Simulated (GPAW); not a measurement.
# Cost against accuracy in the optics of NaH

How far do the settings move the optical read-outs of NaH?

Method: DFT, PBE, plane-wave PAW (GPAW data sets), scalar-relativistic, RPA, optical limit, in GPAW 26.7.0.

**1. The structure**

The structure is cubic, space group Fm-3m (No. 225). The conventional cell has a = 4.880 Å, b = 4.880 Å, c = 4.880 Å, α = 90.00°, β = 90.00°, γ = 90.00°. Nearest to Na lie 6 H at 2.44 Å. Nearest to H lie 6 Na at 2.44 Å. Farther neighbours are not listed.

**2. Ground state**

First the ground state: is it a metal or has it a gap?

This step: DFT, PBE, plane-wave PAW (GPAW data sets), scalar-relativistic, ground state (GPAW 26.7.0).

Contents of gs.py:

```python
from ase import Atoms
from ase.dft.bandgap import bandgap
from gpaw import GPAW, PW, FermiDirac

atoms = Atoms(['Na', 'H'],
              cell=[[0.000000000000, 2.440000000000, 2.440000000000],
                    [2.440000000000, 0.000000000000, 2.440000000000],
                    [2.440000000000, 2.440000000000, 0.000000000000]],
              scaled_positions=[[0.000000000000, 0.000000000000, 0.000000000000],
                                [0.500000000000, 0.500000000000, 0.500000000000]],
              pbc=[True, True, True])
atoms.calc = GPAW(mode=PW(500), xc='PBE', kpts={'size': (8, 8, 8), 'gamma': True},
                  occupations=FermiDirac(0.05), maxiter=150, txt='gs.txt')
print('energy (eV)', atoms.get_potential_energy())
print('Fermi level (eV)', atoms.calc.get_fermi_level())
print('valence electrons', atoms.calc.get_number_of_electrons())
print('gap (eV)', bandgap(atoms.calc, output=None)[0])
print('direct gap (eV)', bandgap(atoms.calc, direct=True, output=None)[0])
atoms.calc.write('gs.gpw')
```

On the command line:

```console
> OMP_NUM_THREADS=1 python gs.py
```

Numbers of over 12 decimals in the logs are rounded to 6 here.

The log of the run:

```text
__  _  _
 | _ |_)|_||  |
 |__||  | ||/\| - 26.7.0

Versions:
  Python: 3.12.14
  ASE:    3.29.0
  Numpy:  2.5.5
  Scipy:  1.18.1
  Libxc:  7.0.0

Input parameters:
  mode=PW(ecut=500.0),
  kpts=MonkhorstPack(size=(8, 8, 8), gamma=True),
  maxiter=150,
  occupations=Occupations(name='fermi-dirac', width=0.05, fixmagmom=False),
  xc=XC(name='PBE')

Diagonalizing LCAO Hamiltonian
Converting LCAO to pw mode

[...]
|          6 |        14.975 |     0.000 |
|          7 |        14.975 |     0.000 |

Gap: 3.718 eV
Transition (v -> c):
  (s=0, k=16, n=3, [0.50, 0.25, -0.25]) -> (s=0, k=28, n=4, [0.50, 0.50, 0.50])
Direct/indirect transitions are different
Direct gap: 4.557 eV
Transition at: (s=0, k=28, n=3, [0.50, 0.50, 0.50])

--- standard output ---
energy (eV) -5.091423
Fermi level (eV) -0.014327
valence electrons 8.0
gap (eV) 3.717909
direct gap (eV) 4.556828
[key lines of the parts left out:]
Converged in 8 steps
Free energy:      -5.091423
dipole moment: (-4.555795, -4.555795, -4.555795)  # |e|*Ang
```

The job ended after 4.7 s (1 thread of Arm Neoverse V1, shared host; peak memory 0.12 GiB).

This step gave:

| Property | Result |
| --- | --- |
| energy | -5.091 eV |
| Fermi energy | -0.01433 eV |
| gap on the k-mesh | 3.718 eV |
| direct gap on the mesh | 4.557 eV |
| electrons | 8 |

There is a gap, 3.72 eV on this mesh (points off the mesh can give less), so no carriers' term is needed.

**3. Bands for the response**

At the fixed density, many empty bands are solved on the mesh of the response, since the spectrum sums over them.

This step: DFT, PBE, plane-wave PAW (GPAW data sets), scalar-relativistic, bands at fixed density (GPAW 26.7.0).

Contents of nscf.py:

```python
from ase.dft.bandgap import bandgap
from gpaw import GPAW, FermiDirac

calc = GPAW('gs.gpw').fixed_density(kpts={'size': (12, 12, 12), 'gamma': True}, nbands=34, convergence={'bands': 28},
                                    occupations=FermiDirac(0.001), txt='nscf.txt')
print('gap (eV)', bandgap(calc, output=None)[0])
print('direct gap (eV)', bandgap(calc, direct=True, output=None)[0])
print('top band over the Fermi level (eV)', min(calc.get_eigenvalues(kpt=k)[27] for k in range(len(calc.get_ibz_k_points()))) - calc.get_fermi_level())
calc.write('full.gpw', mode='all')
```

On the command line:

```console
> OMP_NUM_THREADS=1 python nscf.py
```

The log of the run:

```text
Diagonalizing LCAO Hamiltonian
Converting LCAO to pw mode
convergence criteria:
- Maximum integral of absolute [eigenst]ate change: 4e-08 eV^2 / valence electron
maximum number of iterations: 150

SCF iterations
|iter     |      energy | eigst |  dens |
|iter:   1||             | +3.75 |       |
|iter:   2||             | +2.06 |       |
|iter:   3||             | -0.15 |       |
[...]
|iter:   9||             | -6.54 |       |
|iter:  10||             | -7.09 |       |
|iter:  11||             | -7.56c|       |
SCF steps: 11
  __  _  _
 | _ |_)|_||  |
 |__||  | ||/\| - 26.7.0

Versions:
  Python: 3.12.14
  ASE:    3.29.0
  Numpy:  2.5.5
  Scipy:  1.18.1
  Libxc:  7.0.0

Input parameters:
  mode=PW(ecut=500.0),
  convergence={'bands': 28},
  gpts=array([18, 18, 18]),
  kpts=MonkhorstPack(size=(12, 12, 12), gamma=True),
  maxiter=150,
  nbands=34,
  occupations=Occupations(name='fermi-dirac', width=0.001, fixmagmom=False),
  parallel={},
  xc=XC(name='PBE')

--- standard output ---
gap (eV) 3.717909
direct gap (eV) 4.556828
top band over the Fermi level (eV) 42.839397
```

Elapsed: 39 s, on 1 thread; peak memory 0.17 GiB.

**4. Dielectric function, RPA**

Local fields let the induced charge screen the field inside the cell, which as a rule lowers ε, most along directions where the density is uneven.

This step: DFT, PBE, plane-wave PAW (GPAW data sets), scalar-relativistic, RPA, optical limit (GPAW 26.7.0).

Contents of df.py:

```python
from gpaw.response.df import DielectricFunction

df = DielectricFunction('full.gpw', frequencies={'type': 'nonlinear', 'domega0': 0.03, 'omega2': 8},
                        ecut=50,
                        eta=0.15,
                        nbands=28,
                        txt='df.txt')
for direction in ['x']:
    df.get_dielectric_function(xc='RPA', direction=direction, filename=f'df_{direction}.csv')
```

On the command line:

```console
> OMP_NUM_THREADS=1 python df.py
```

The log of the run:

```text
Using integrator: PointIntegrator
NonLinearFrequencyDescriptor(from 0.000 to 75.754 eV, 514 points)
Nonperiodic BCs:  [False False False]
Using integrator: PointIntegrator
NonLinearFrequencyDescriptor(from 0.000 to 75.754 eV, 514 points)
Nonperiodic BCs:  [False False False]

Calculating chi0 body with:
    Ground state adapter containing:
    Number of spins: 1
    Number of kpoints: 1728
    Number of irreducible kpoints: 72
    Number of completely occupied states: 4
    Number of partially occupied states: 4

    Linear response parametrization:
    q_c: [0.0, 0.0, 0.0]
[...]
Calculating chi0 optical extensions with:
    Ground state adapter containing:
    Number of spins: 1
    Number of kpoints: 1728
    Number of irreducible kpoints: 72
    Number of completely occupied states: 4
    Number of partially occupied states: 4

    Linear response parametrization:
    Number of frequency points: 514
    Planewave cutoff: 50.0
    Number of bands: 28
    Number of planewaves: 15
    Broadening (eta): 0.15
Integrating chi0 head and wings.

Symmetries of q_c:
    Direct symmetries (Uq -> q): 48
    Indirect symmetries (TUq -> q): 0
In total 48 allowed symmetries.

72 groups of equivalent kpoints. 95.833333% reduction.

Integral kind: spectral function wings
```

Wall time 5.1 s (1 thread); peak memory 0.18 GiB.

Numbers from this step:

* electronic dielectric constant ε∞, mean over x, y and z (by symmetry where fewer were run): 2.819
* main peak of Im epsilon, first axis: 5.560 eV
* centre of weight of the strongest loss peak in the window: 10.64 eV

Values under the direct gap are tails of Lorentzian lines. Im ε, E ∥ x against photon energy; read off at these points:

| photon energy (eV) | Im ε, E ∥ x |
| --- | --- |
| 0.00 | 0 |
| 0.50 | 0.00757 |
| 1.00 | 0.0159 |
| 1.50 | 0.0260 |
| 2.00 | 0.0393 |
| 2.50 | 0.0588 |
| 3.00 | 0.0908 |
| 3.50 | 0.152 |
| 4.00 | 0.308 |
| 4.50 | 1.20 |
| 5.00 | 4.86 |
| 5.50 | 7.60 |
| 5.56 | 7.82 |
| 6.00 | 4.70 |
| 6.50 | 3.25 |
| 7.00 | 1.76 |
| 7.50 | 2.22 |
| 8.00 | 1.07 |
| 8.50 | 0.882 |
| 9.00 | 0.978 |
| 9.50 | 0.731 |
| 10.00 | 0.543 |
| 10.50 | 0.666 |
| 11.00 | 0.500 |
| 11.50 | 0.477 |
| 12.00 | 0.513 |
| 12.50 | 0.274 |
| 13.00 | 0.406 |
| 13.50 | 0.207 |

The Im ε, E ∥ x has its highest peak at 5.56 eV. 

**5. Scissors of 0.4 eV**

The gap is opened by hand; the transitions move up and the static response falls.

Changes to df.py since step 4:

```diff
@@ -6,2 +6,3 @@
                         nbands=28,
+                        eshift=0.4,
                         txt='df.txt')
```

On the command line:

```console
> OMP_NUM_THREADS=1 python df.py
```

The log of the run:

```text
Using integrator: PointIntegrator
NonLinearFrequencyDescriptor(from 0.000 to 75.754 eV, 514 points)
Nonperiodic BCs:  [False False False]
Using integrator: PointIntegrator
NonLinearFrequencyDescriptor(from 0.000 to 75.754 eV, 514 points)
Nonperiodic BCs:  [False False False]

Calculating chi0 body with:
    Ground state adapter containing:
    Number of spins: 1
    Number of kpoints: 1728
    Number of irreducible kpoints: 72
    Number of completely occupied states: 4
    Number of partially occupied states: 4

    Linear response parametrization:
    q_c: [0.0, 0.0, 0.0]
[...]
Calculating chi0 optical extensions with:
    Ground state adapter containing:
    Number of spins: 1
    Number of kpoints: 1728
    Number of irreducible kpoints: 72
    Number of completely occupied states: 4
    Number of partially occupied states: 4

    Linear response parametrization:
    Number of frequency points: 514
    Planewave cutoff: 50.0
    Number of bands: 28
    Number of planewaves: 15
    Broadening (eta): 0.15
Integrating chi0 head and wings.

Symmetries of q_c:
    Direct symmetries (Uq -> q): 48
    Indirect symmetries (TUq -> q): 0
In total 48 allowed symmetries.

72 groups of equivalent kpoints. 95.833333% reduction.

Integral kind: spectral function wings
```

Run time: 5.1 s. Hardware: 1 thread; peak memory 0.18 GiB.

This step gave:

| Item | Value |
| --- | --- |
| electronic dielectric constant ε∞, mean over x, y and z (by symmetry where fewer were run) | 2.716 |
| main peak of Im epsilon, first axis | 5.960 eV |

The runs together. The Im ε by photon energy; read off at these points:

| photon energy (eV) | base run | scissors of 0.4 eV |
| --- | --- | --- |
| 0.00 | 0 | 0 |
| 0.50 | 0.00757 | 0.00618 |
| 1.00 | 0.0159 | 0.0129 |
| 1.50 | 0.0260 | 0.0208 |
| 2.00 | 0.0393 | 0.0309 |
| 2.50 | 0.0588 | 0.0448 |
| 3.00 | 0.0908 | 0.0658 |
| 3.50 | 0.152 | 0.101 |
| 4.00 | 0.308 | 0.173 |
| 4.50 | 1.20 | 0.373 |
| 5.00 | 4.86 | 1.82 |
| 5.50 | 7.60 | 5.58 |
| 5.56 | 7.82 | 5.77 |
| 6.00 | 4.70 | 7.70 |
| 6.50 | 3.25 | 4.67 |
| 7.00 | 1.76 | 3.62 |
| 7.50 | 2.22 | 1.74 |
| 8.00 | 1.07 | 2.10 |
| 8.50 | 0.882 | 1.25 |
| 9.00 | 0.978 | 0.932 |
| 9.50 | 0.731 | 0.908 |
| 10.00 | 0.543 | 0.720 |
| 10.50 | 0.666 | 0.511 |
| 11.00 | 0.500 | 0.591 |
| 11.50 | 0.477 | 0.416 |
| 12.00 | 0.513 | 0.427 |
| 12.50 | 0.274 | 0.453 |
| 13.00 | 0.406 | 0.279 |
| 13.50 | 0.207 | 0.404 |

ε∞ goes from 2.82 to 2.72 and the main peak goes from 5.56 to 5.96 eV, at about the same cost with the bands' step included (this step alone took 5.1 s, against 5.1 s).

**6. Scissors of 0.8 eV**

A scissors shift moves all empty bands up rigidly, as a cheap stand-in for the quasiparticle correction.

Changes to df.py since step 5:

```diff
@@ -6,3 +6,3 @@
                         nbands=28,
-                        eshift=0.4,
+                        eshift=0.8,
                         txt='df.txt')
```

On the command line:

```console
> OMP_NUM_THREADS=1 python df.py
```

The log of the run:

```text
Using integrator: PointIntegrator
NonLinearFrequencyDescriptor(from 0.000 to 75.754 eV, 514 points)
Nonperiodic BCs:  [False False False]
Using integrator: PointIntegrator
NonLinearFrequencyDescriptor(from 0.000 to 75.754 eV, 514 points)
Nonperiodic BCs:  [False False False]

Calculating chi0 body with:
    Ground state adapter containing:
    Number of spins: 1
    Number of kpoints: 1728
    Number of irreducible kpoints: 72
    Number of completely occupied states: 4
    Number of partially occupied states: 4

    Linear response parametrization:
    q_c: [0.0, 0.0, 0.0]
[...]
Calculating chi0 optical extensions with:
    Ground state adapter containing:
    Number of spins: 1
    Number of kpoints: 1728
    Number of irreducible kpoints: 72
    Number of completely occupied states: 4
    Number of partially occupied states: 4

    Linear response parametrization:
    Number of frequency points: 514
    Planewave cutoff: 50.0
    Number of bands: 28
    Number of planewaves: 15
    Broadening (eta): 0.15
Integrating chi0 head and wings.

Symmetries of q_c:
    Direct symmetries (Uq -> q): 48
    Indirect symmetries (TUq -> q): 0
In total 48 allowed symmetries.

72 groups of equivalent kpoints. 95.833333% reduction.

Integral kind: spectral function wings
```

Elapsed: 5 s, on 1 thread; peak memory 0.18 GiB.

Read-outs, printed or worked out from the files:

```
electronic dielectric constant ε∞, mean over x, y and z (by symmetry where fewer were run) : 2.625
main peak of Im epsilon, first axis                                                        : 6.364 eV
```

The runs together. The Im ε by photon energy; read off at these points:

| photon energy (eV) | base run | scissors of 0.8 eV |
| --- | --- | --- |
| 0.00 | 0 | 0 |
| 0.50 | 0.00757 | 0.00511 |
| 1.00 | 0.0159 | 0.0106 |
| 1.50 | 0.0260 | 0.0169 |
| 2.00 | 0.0393 | 0.0247 |
| 2.50 | 0.0588 | 0.0351 |
| 3.00 | 0.0908 | 0.0498 |
| 3.50 | 0.152 | 0.0728 |
| 4.00 | 0.308 | 0.113 |
| 4.50 | 1.20 | 0.198 |
| 5.00 | 4.86 | 0.465 |
| 5.50 | 7.60 | 2.68 |
| 5.56 | 7.82 | 3.08 |
| 6.00 | 4.70 | 5.88 |
| 6.39 | 3.10 | 7.80 |
| 6.50 | 3.25 | 6.80 |
| 7.00 | 1.76 | 3.91 |
| 7.50 | 2.22 | 3.48 |
| 8.00 | 1.07 | 1.89 |
| 8.50 | 0.882 | 1.61 |
| 9.00 | 0.978 | 1.30 |
| 9.50 | 0.731 | 0.977 |
| 10.00 | 0.543 | 0.847 |
| 10.50 | 0.666 | 0.717 |
| 11.00 | 0.500 | 0.583 |
| 11.50 | 0.477 | 0.568 |
| 12.00 | 0.513 | 0.416 |
| 12.50 | 0.274 | 0.434 |
| 13.00 | 0.406 | 0.339 |
| 13.50 | 0.207 | 0.317 |

ε∞ goes from 2.82 to 2.62 and the main peak goes from 5.56 to 6.36 eV, at about the same cost with the bands' step included (this step alone took 5 s, against 5.1 s).

**7. Scissors of 1.2 eV**

Changes to df.py since step 6:

```diff
@@ -6,3 +6,3 @@
                         nbands=28,
-                        eshift=0.8,
+                        eshift=1.2,
                         txt='df.txt')
```

On the command line:

```console
> OMP_NUM_THREADS=1 python df.py
```

The log of the run:

```text
Using integrator: PointIntegrator
NonLinearFrequencyDescriptor(from 0.000 to 75.754 eV, 514 points)
Nonperiodic BCs:  [False False False]
Using integrator: PointIntegrator
NonLinearFrequencyDescriptor(from 0.000 to 75.754 eV, 514 points)
Nonperiodic BCs:  [False False False]

Calculating chi0 body with:
    Ground state adapter containing:
    Number of spins: 1
    Number of kpoints: 1728
    Number of irreducible kpoints: 72
    Number of completely occupied states: 4
    Number of partially occupied states: 4

    Linear response parametrization:
    q_c: [0.0, 0.0, 0.0]
[...]
Calculating chi0 optical extensions with:
    Ground state adapter containing:
    Number of spins: 1
    Number of kpoints: 1728
    Number of irreducible kpoints: 72
    Number of completely occupied states: 4
    Number of partially occupied states: 4

    Linear response parametrization:
    Number of frequency points: 514
    Planewave cutoff: 50.0
    Number of bands: 28
    Number of planewaves: 15
    Broadening (eta): 0.15
Integrating chi0 head and wings.

Symmetries of q_c:
    Direct symmetries (Uq -> q): 48
    Indirect symmetries (TUq -> q): 0
In total 48 allowed symmetries.

72 groups of equivalent kpoints. 95.833333% reduction.

Integral kind: spectral function wings
```

Run time: 5 s. Hardware: 1 thread; peak memory 0.18 GiB.

This step gave:

| Item | Value |
| --- | --- |
| electronic dielectric constant ε∞, mean over x, y and z (by symmetry where fewer were run) | 2.543 |
| main peak of Im epsilon, first axis | 6.761 eV |

The runs together. Im ε against photon energy; read off at these points:

| photon energy (eV) | base run | scissors of 1.2 eV |
| --- | --- | --- |
| 0.00 | 0 | 0 |
| 0.50 | 0.00757 | 0.00428 |
| 1.00 | 0.0159 | 0.00884 |
| 1.50 | 0.0260 | 0.0140 |
| 2.00 | 0.0393 | 0.0202 |
| 2.50 | 0.0588 | 0.0282 |
| 3.00 | 0.0908 | 0.0390 |
| 3.50 | 0.152 | 0.0549 |
| 4.00 | 0.308 | 0.0802 |
| 4.50 | 1.20 | 0.126 |
| 5.00 | 4.86 | 0.228 |
| 5.50 | 7.60 | 0.601 |
| 5.56 | 7.82 | 0.717 |
| 6.00 | 4.70 | 3.29 |
| 6.50 | 3.25 | 6.31 |
| 6.76 | 2.91 | 7.85 |
| 7.00 | 1.76 | 5.73 |
| 7.50 | 2.22 | 3.28 |
| 8.00 | 1.07 | 2.62 |
| 8.50 | 0.882 | 2.05 |
| 9.00 | 0.978 | 1.19 |
| 9.50 | 0.731 | 1.15 |
| 10.00 | 0.543 | 1.03 |
| 10.50 | 0.666 | 0.826 |
| 11.00 | 0.500 | 0.686 |
| 11.50 | 0.477 | 0.717 |
| 12.00 | 0.513 | 0.593 |
| 12.50 | 0.274 | 0.470 |
| 13.00 | 0.406 | 0.486 |
| 13.50 | 0.207 | 0.280 |

ε∞ goes from 2.82 to 2.54 and the main peak goes from 5.56 to 6.76 eV, at about the same cost with the bands' step included (this step alone took 5 s, against 5.1 s).

[end of part 1 of 2]

[Machine, clock and banner lines and Python warnings are left out of the logs.]

[Logs are printed without paths, hosts, clocks, repeated set-up lines and the standing remarks that a program may print on its own settings, such as how far it seeks lower states.]

[Hosts, paths, dates, database ids (printed as entryN), source tags and the programs' standing remarks are cut or masked in the printed files.]
